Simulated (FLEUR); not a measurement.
## TbN: which magnetic order is lowest

Does TbN prefer parallel or opposed moments?

Calculated with FLEUR MaX-R8.1; PBEsol with U = 8.2 eV, J = 0.7 eV on Tb f; all-electron FLAPW, Dirac cores, scalar-relativistic bands.

## 1. Set-up

Symmetry: Fm-3m, No. 225, cubic system. The conventional cell has a = 4.933 Å, b = 4.933 Å, c = 4.933 Å, α = 90.00°, β = 90.00°, γ = 90.00°. Nearest to Tb lie 6 N at 2.47 Å. Nearest to N lie 6 Tb at 2.47 Å. Farther neighbours and most contacts between anions are not listed.

As a file:

```
Tb N
1.0
     0.00000    2.46650    2.46650
     2.46650    0.00000    2.46650
     2.46650    2.46650    0.00000
Tb N
1 1
Cartesian
  0.0000 0.0000 0.0000
  2.4665 2.4665 2.4665
```

## 2. Start 1: ferro +

The parallel start is the test of whether parallel moments hold. The U counters the self-interaction that shrinks the moments of a localised shell.

The file n_mmp_mat seeds the f occupations with whole cubic orbitals by Hund's first rule, so that the U acts from the first pass. inpgen writes inp.xml from crystal.txt; cutoffs, mixing, functional, smearing and local orbitals are then set in the file. The k list default-1 (kpts.xml, not shown) is a Γ-centred 8×8×8 mesh; where the ranks do not divide the number of points, some are split in two of half the weight.

The input, inp.xml:

```
<?xml version="1.0" encoding="UTF-8" standalone="no"?>
<fleurInput fleurInputVersion="0.39">
   <comment>
      TbN
   </comment>
   <calculationSetup>
      <cutoffs Kmax="3.66" Gmax="11.0" GmaxXC="11.0" numbands="0"/>
      <scfLoop itmax="130" minDistance="0.0001" maxIterBroyd="15" imix="Anderson" alpha="0.05" precondParam="0.0" spinf="2.0" sdNocoIR="T"/>
      <coreElectrons ctail="T" frcor="F" kcrel="0" coretail_lmax="0"/>
      <xcFunctional name="PBEs" relativisticCorrections="F"/>
      <magnetism jspins="2"/>
      <soc l_soc="F" theta="0.0" phi="0.0" spav="F"/>
      <expertModes spex="0" secvar="F"/>
      <geometryOptimization l_f="F" forcealpha="1.0" forcemix="BFGS" epsdisp="0.00001" epsforce="0.00001"/>
      <ldaU l_linMix="F" mixParam="0.05" spinf="1.0"/>
   </calculationSetup>
   <cell>
      <bzIntegration valenceElectrons="24.0" mode="hist" fermiSmearingEnergy="0.00293995">
         <kPointListSelection listName="default-1"/>
         <xi:include xmlns:xi="http://www.w3.org/2001/XInclude" href="kpts.xml"> </xi:include>
      </bzIntegration>
      <xi:include xmlns:xi="http://www.w3.org/2001/XInclude" href="sym.xml"> </xi:include>
      <bulkLattice scale="1.0">
         <bravaisMatrix>
            <row-1>    0.0000000000000000     4.6610094863258995     4.6610094863258995</row-1>
            <row-2>    4.6610094863258995     0.0000000000000000     4.6610094863258995</row-2>
            <row-3>    4.6610094863258995     4.6610094863258995     0.0000000000000000</row-3>
         </bravaisMatrix>
      </bulkLattice>
   </cell>
   <atomSpecies>
      <species name="Terbium (T6.001" element="Tb" atomicNumber="65">
         <mtSphere radius="2.8" gridPoints="925" logIncrement="0.014"/>
         <atomicCutoffs lmax="10" lnonsphr="8"/>
         <electronConfig flipSpins="F">
            <coreConfig>(1s1/2) (2s1/2) (2p1/2) (2p3/2) (3s1/2) (3p1/2) (3p3/2) (4s1/2) (3d3/2) (3d5/2) (4p1/2) (4p3/2) (4d3/2) (4d5/2)</coreConfig>
            <valenceConfig>(5s1/2) (5p1/2) (5p3/2) (6s1/2) (4f5/2) (4f7/2)</valenceConfig>
            <stateOccupation state="(4f5/2)" spinUp="3.0" spinDown="0.8571428571429"/>
            <stateOccupation state="(4f7/2)" spinUp="4.0" spinDown="1.1428571428571"/>
         </electronConfig>
         <energyParameters s="6" p="6" d="5" f="4"/>
         <ldaU l="3" U="8.2" J="0.7" l_amf="F"/>
         <lo type="SCLO" l="0" n="5" eDeriv="0"/>
         <lo type="SCLO" l="1" n="5" eDeriv="0"/>
      </species>
      <species name="Nitrogen (N)" element="N" atomicNumber="7">
         <mtSphere radius="1.64" gridPoints="543" logIncrement="0.019"/>
         <atomicCutoffs lmax="6" lnonsphr="4"/>
         <electronConfig flipSpins="F">
            <coreConfig>(1s1/2)</coreConfig>
            <valenceConfig>(2s1/2) (2p1/2) (2p3/2)</valenceConfig>
            <stateOccupation state="(2p1/2)" spinUp="0.500000" spinDown="0.500000"/>
            <stateOccupation state="(2p3/2)" spinUp="1.000000" spinDown="1.000000"/>
         </electronConfig>
         <energyParameters s="2" p="2" d="3" f="4"/>
      </species>
   </atomSpecies>
   <atomGroups>
      <atomGroup species="Terbium (T6.001">
         <relPos label="                   1">.0000000000 .0000000000 .0000000000</relPos>
         <force calculate="T" relaxXYZ="TTT"/>
      </atomGroup>
      <atomGroup species="Nitrogen (N)">
         <relPos label="                   2">1.000/2.000 1.000/2.000 1.000/2.000</relPos>
         <force calculate="T" relaxXYZ="TTT"/>
      </atomGroup>
   </atomGroups>
   <output dos="F" band="F" slice="F">
      <bandDOS minEnergy="-.5*Htr" maxEnergy="0.5*Htr" sigma="0.015" storeEVData="T"/>
      <plotting iplot="0" polar="F">
         <plot TwoD="T" vec1="  1.0  0.0  0.0" vec2="  0.0  1.0  0.0" vec3="  0.0  0.0  1.0" zero="  0.0  0.0  0.0" file="plot"/>
      </plotting>
      <moessbauerParams electricFieldGradient="F" isomerShift="F" coreHyperfine="F" valenceHyperfine="F"/>
   </output>
</fleurInput>
```

The input, crystal.txt:

```
TbN
&input film=F cartesian=F /
0.00000000000  2.46650000000  2.46650000000
2.46650000000  0.00000000000  2.46650000000
2.46650000000  2.46650000000  0.00000000000
1.8897261246
1.0 1.0 1.0

2
65 0.00000000000  0.00000000000  0.00000000000 : 6.001
7 0.50000000000  0.50000000000  0.50000000000

&kpt div1=8 div2=8 div3=8 gamma=T /
```

Command:

```bash
OMP_NUM_THREADS=1 inpgen -f crystal.txt > inpgen.log  # inp.xml is then edited as shown
OMP_NUM_THREADS=1 mpirun -n 2 fleur_MPI > fleur.log
```

The program printed:

```text
Welcome to FLEUR        (www.flapw.de)
      MaX-Release 8.1          (www.max-centre.eu)

 ========== k-point set info ==========
 Selected k-point list: default-1
 k-point list type: mesh
 0 x 0 x 0
 Number of k points: 30

 ------------Calculation Setup---------------------------
 Number of MPI-tasks      :            2
 Number of PE/node        :            2
 Number of OMP-threads    :            1
 k-points in parallel     :            2
 pe's per k-point         :            1
 No of k-point loops      :           15
 Eigenvalue solver        :       lapack
 Number of basis functions:          188
 Approximate size of matrices (H+S) per k-point:         0.001 GB
 --------------------------------------------------------
 Iteration:     1   Distance:      58.49518152 me/bohr^3
 Iteration:     2   Distance:      43.61183256 me/bohr^3
 Iteration:     3   Distance:      41.82370842 me/bohr^3
 Iteration:     4   Distance:      27.02191823 me/bohr^3
 Iteration:     5   Distance:      21.68961671 me/bohr^3
 Iteration:     6   Distance:       4.41576351 me/bohr^3
 Iteration:     7   Distance:       2.24080166 me/bohr^3
 Iteration:     8   Distance:       1.88354533 me/bohr^3
 Iteration:     9   Distance:       0.27315183 me/bohr^3
 Iteration:    10   Distance:       0.23827835 me/bohr^3
 Iteration:    11   Distance:       0.27886600 me/bohr^3
 Iteration:    12   Distance:       0.27146388 me/bohr^3
 Iteration:    13   Distance:       0.06632553 me/bohr^3
 Iteration:    14   Distance:       0.03724242 me/bohr^3
 Iteration:    15   Distance:       0.01077183 me/bohr^3
 Iteration:    16   Distance:       0.01041448 me/bohr^3
 Iteration:    17   Distance:       0.00756888 me/bohr^3
 Iteration:    18   Distance:       0.00188091 me/bohr^3
 Iteration:    19   Distance:       0.00065396 me/bohr^3
 Iteration:    20   Distance:       0.00030886 me/bohr^3
 Iteration:    21   Distance:       0.00029531 me/bohr^3
 Iteration:    22   Distance:       0.00005723 me/bohr^3

 ********************************************************************
 Run finished successfully
 Stop message:
   all done
 ********************************************************************

--- out.xml (last complete iteration) ---
<iteration numberForCurrentRun="   22" overallNumber="   22">
         [... left out ...]
         <bandgap value="0.2225979411" units="eV"/>
         <sumValenceSingleParticleEnergies value="-2.6111140070" units="Htr"/>
         <FermiEnergy value="0.3465991198" units="Htr"/>
         <valenceDensity>
            <mtCharges spin="1">
               <mtCharge atomType="1" total="11.6744975" s="1.0976377" p="3.0570498" d="0.4954277" f="7.0096473"/>
               <mtCharge atomType="2" total="1.9506705" s="0.6725140" p="1.2742142" d="0.0033110" f="0.0005167"/>
            </mtCharges>
            <mtCharges spin="2">
               <mtCharge atomType="1" total="5.6364002" s="1.0908327" p="3.0376318" d="0.4244414" f="1.0680325"/>
               <mtCharge atomType="2" total="2.0278199" s="0.6801936" p="1.3445265" d="0.0025982" f="0.0004148"/>
            </mtCharges>
            <spinDependentCharge spin="1" total="15.0011935" interstitial="1.3760255" mtSpheres="13.6251680"/>
            <spinDependentCharge spin="2" total="8.9988065" interstitial="1.3345865" mtSpheres="7.6642201"/>
            <totalCharge value="24.0000000000"/>
         </valenceDensity>
         [... left out ...]
         <allElectronCharges>
            <spinDependentCharge spin="1" total="39.0011935" interstitial="1.3760290" mtSpheres="37.6251645"/>
            <spinDependentCharge spin="2" total="32.9988065" interstitial="1.3345907" mtSpheres="31.6642159"/>
            <totalCharge value="71.9999999929"/>
         </allElectronCharges>
         <magneticMomentsInMTSpheres units="muBohr">
            <globalMagMoment atomType="1" vec="0.00000   0.00000   6.03810"/>
            <localMagMoment atomType="1" vec="0.00000   0.00000   6.03810"/>
            <globalMagMoment atomType="2" vec="0.00000   0.00000  -0.07715"/>
            <localMagMoment atomType="2" vec="0.00000   0.00000  -0.07715"/>
         </magneticMomentsInMTSpheres>
         <moessbauerParams unitsHFF="kG" unitsIS="e/bohr^3" unitsEFG="Htr/bohr^2">
         </moessbauerParams>
         <totalEnergy value="   -11769.8479997931" units="Htr">
            <sumOfEigenvalues value="    -7226.0302070611">
               <coreElectrons value="-7223.4190930541"/>
               <valenceElectrons value="-2.6111140070"/>
            </sumOfEigenvalues>
            <densityCoulombPotentialIntegral value="-19749.7800818095"/>
            <densityEffectivePotentialIntegral value="-20092.1213136642"/>
            <chargeDenXCDenIntegral value="-260.1599569156"/>
            <FockExchangeEnergyValence value="0.0000000000"/>
            <FockExchangeEnergyCore value="0.0000000000"/>
            <atomTypeDependentContributions atomType="1">
               <electronNucleiInteractionDifferentMTs value="14404.6982418473"/>
               <MadelungTerm value="-31.0670409763"/>
            </atomTypeDependentContributions>
            <atomTypeDependentContributions atomType="2">
               <electronNucleiInteractionDifferentMTs value="62.8069591926"/>
               <MadelungTerm value="-3.4198536205"/>
            </atomTypeDependentContributions>
            <dftUCorrection value="-1.1029870609"/>
            <tkbTimesEntropy value="0.0000794691"/>
            <freeEnergy value="-11769.8480792622"/>
            <extrapolationTo0K value="-11769.8480395276"/>
         </totalEnergy>
         <ldaUDensityMatrix>
            <densityMatrixFor spin="1" atomType="1" uIndex="1" l="3" U="8.20000000" J="0.70000000">
               (+1.00351,+0.00000) (+0.00000,+0.00000) (+0.00000,+0.00000) (+0.00000,+0.00000) (+0.00365,+0.00000) (+0.00000,+0.00000) (+0.00000,+0.00000)
               (+0.00000,+0.00000) (+0.99652,+0.00000) (+0.00000,+0.00000) (+0.00000,+0.00000) (+0.00000,+0.00000) (+0.00228,+0.00000) (+0.00000,+0.00000)
               (+0.00000,+0.00000) (+0.00000,+0.00000) (+1.00163,+0.00000) (+0.00000,+0.00000) (+0.00000,+0.00000) (+0.00000,+0.00000) (+0.00365,+0.00000)
               (+0.00000,+0.00000) (+0.00000,+0.00000) (+0.00000,+0.00000) (+1.00634,+0.00000) (+0.00000,+0.00000) (+0.00000,+0.00000) (+0.00000,+0.00000)
               (+0.00365,+0.00000) (+0.00000,+0.00000) (+0.00000,+0.00000) (+0.00000,+0.00000) (+1.00163,+0.00000) (+0.00000,+0.00000) (+0.00000,+0.00000)
               (+0.00000,+0.00000) (+0.00228,+0.00000) (+0.00000,+0.00000) (+0.00000,+0.00000) (+0.00000,+0.00000) (+0.99652,+0.00000) (+0.00000,+0.00000)
               (+0.00000,+0.00000) (+0.00000,+0.00000) (+0.00365,+0.00000) (+0.00000,+0.00000) (+0.00000,+0.00000) (+0.00000,+0.00000) (+1.00351,+0.00000)
            </densityMatrixFor>
            <densityMatrixFor spin="2" atomType="1" uIndex="1" l="3" U="8.20000000" J="0.70000000">
               (+0.01510,+0.00000) (+0.00000,+0.00000) (+0.00000,+0.00000) (+0.00000,+0.00000) (+0.00725,+0.00000) (+0.00000,+0.00000) (+0.00000,+0.00000)
               (+0.00000,+0.00000) (+0.49719,+0.00000) (+0.00000,+0.00000) (+0.00000,+0.00000) (+0.00000,+0.00000) (-0.49146,+0.00000) (+0.00000,+0.00000)
               (+0.00000,+0.00000) (+0.00000,+0.00000) (+0.01136,+0.00000) (+0.00000,+0.00000) (+0.00000,+0.00000) (+0.00000,+0.00000) (+0.00725,+0.00000)
               (+0.00000,+0.00000) (+0.00000,+0.00000) (+0.00000,+0.00000) (+0.02072,+0.00000) (+0.00000,+0.00000) (+0.00000,+0.00000) (+0.00000,+0.00000)
               (+0.00725,+0.00000) (+0.00000,+0.00000) (+0.00000,+0.00000) (+0.00000,+0.00000) (+0.01136,+0.00000) (+0.00000,+0.00000) (+0.00000,+0.00000)
               (+0.00000,+0.00000) (-0.49146,+0.00000) (+0.00000,+0.00000) (+0.00000,+0.00000) (+0.00000,+0.00000) (+0.49719,+0.00000) (+0.00000,+0.00000)
               (+0.00000,+0.00000) (+0.00000,+0.00000) (+0.00725,+0.00000) (+0.00000,+0.00000) (+0.00000,+0.00000) (+0.00000,+0.00000) (+0.01510,+0.00000)
            </densityMatrixFor>
         </ldaUDensityMatrix>
         <ldaUDensityMatrixConvergence>
            <distance spin="1" distance="0.000000"/>
            <distance spin="2" distance="0.000000"/>
         </ldaUDensityMatrixConvergence>
         <densityConvergence units="me/bohr^3">
            <chargeDensity spin="1" distance="0.0000361352"/>
            <chargeDensity spin="2" distance="0.0000348366"/>
            <overallChargeDensity distance="0.0000419927"/>
            <spinDensity distance="0.0000572302"/>
         </densityConvergence>
      </iteration>
```

It took 18 s on 2 MPI ranks of Arm Neoverse V1, shared host; peak memory 0.15 GiB.

Read from the output:

```yaml
free_energy: -320273.8821 eV
program_s_band_gap_on_this_mesh_in_a_metal_only_a_level_spacing: 0.2226 eV
magnetization: 6.002 μB
final_state: ferromagnetic, with opposed induced moments
largest_moment: 6.038 μB
```

After 22 cycles the largest moment stands at 6.04 μB.

[end of part 1 of 3]

[Logs and program files are shortened in this print: banners, set-up blocks, solver, clock and traceback lines can be left out without a mark of their own.]

[Logs are printed without paths, hosts, clocks, repeated set-up lines and the standing remarks that a program may print on its own settings, such as how far it seeks lower states.]

[Hosts, paths, dates, database ids (printed as entryN), source tags and the programs' standing remarks are cut or masked in the printed files.]

[Where a cell is said to come from a database of computed structures, the database is the Materials Project.]
